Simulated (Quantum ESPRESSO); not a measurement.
# Iridium: heat capacity C_V against temperature, fitted and tested on a withheld row

The database entry behind the starting cell differs from later determinations by our own check (0.1 to 0.3 % short, probably kX units), so it need not match the best structure at ambient conditions.

System: Iridium, 1 Ir in the cell, space group Fm-3m. Cell as run: a = 2.736, b = 2.736, c = 2.736 Å, angles 60.0, 60.0, 60.0°, 1 atoms. From the study “Iridium (Fm-3m): phonons and their coupling to the electrons”.

Method: DFT PBE, scalar-relativistic, plane waves, PseudoDojo norm-conserving pseudopotentials (Quantum ESPRESSO 7.5). Settings shared by all rows: cutoff 68 Ry, 16×16×16 k-mesh, Marzari-Vanderbilt occupations, smearing width 0.02 Ry, 4×4×4 q-mesh, acoustic sum rule “crystal”, DOS mesh 20×20×20. These are harmonic frequencies at zero temperature: anharmonic shifts and linewidths and thermal expansion are left out. Spin-orbit coupling is left out, which can matter for the heavy elements here.

Harmonic thermodynamic functions per atom, summed over the density of states scaled to three modes an atom; melting is ignored.

Computed values, one withheld:

| temperature (K) | heat capacity C_V (J/mol-atom/K) |
| --- | --- |
| 0 | 0.00 |
| 50 | 8.36 |
| 100 | 18.15 |
| 200 | 22.95 |
| 300 | ? |
| 400 | 24.42 |
| 500 | 24.61 |
| 600 | 24.71 |
| 700 | 24.77 |
| 800 | 24.81 |
| 900 | 24.84 |
| 1000 | 24.86 |

**Question.** What heat capacity C_V should the row at temperature = 300 K hold? Fit a suitable law to the other rows.

**Law.** At high temperature the harmonic heat capacity approaches 3R as C_V = 3R (1 − Θ²/20T² + b/T⁴), a parabola in 1/T², with Θ the second-moment Debye temperature. Only rows above 0.85 × 3R are used. In symbols, C_V = c0 + c1 w + c2 w², w = 10⁴/T², with heat capacity C_V in J/mol-atom/K.

**Fit.** Least squares on 8 rows gives c0 = 24.9439, c1 = -8.4921 and c2 = 2.0656.

| temperature (K) | w | computed | fit | computed − fit |
| --- | --- | --- | --- | --- |
| 200 | 0.25 | 22.95 | 22.950 | 0.000 |
| 400 | 0.0625 | 24.42 | 24.421 | -0.001 |
| 500 | 0.04 | 24.61 | 24.608 | 0.002 |
| 600 | 0.027778 | 24.71 | 24.710 | 0.000 |
| 700 | 0.020408 | 24.77 | 24.771 | -0.001 |
| 800 | 0.015625 | 24.81 | 24.812 | -0.002 |
| 900 | 0.012346 | 24.84 | 24.839 | 0.001 |
| 1000 | 0.01 | 24.86 | 24.859 | 0.001 |

The intercept, 24.94, stands against 3R = 24.94 J/(mol K). From the linear term, Θ = √(−20 × 10⁴ c1 / c0) = 261 K.

**Prediction.** At temperature = 300 K, w = 0.11111, so the law predicts 24.026 J/mol-atom/K. The computed value is 24.03 J/mol-atom/K, within one unit of its last digit of the prediction. The row lies between fitted rows, so this is an interpolation. The miss is of the size of the rounding of the printed values.

Measured cost of this study's runs, whether or not they are used above (PBE, Ir, 1 atom, k-mesh 16×16×16, cutoff 68 Ry, q-mesh 4×4×4), on shared hosts:

| program | run | hardware | wall time |
| --- | --- | --- | --- |
| Quantum ESPRESSO's ph.x | phonons by linear response | 4 MPI ranks of Arm Neoverse V2 | 57 min |
| Quantum ESPRESSO's matdyn.x | phonon density of states, Eliashberg function | 1 thread of Arm Neoverse V2 | 23 s |

Each time is that of one step. Some steps read the files of earlier runs, which need not all be listed here.

[Hosts, paths, dates, database ids (printed as entryN), source tags and the programs' standing remarks are cut or masked in the printed files.]
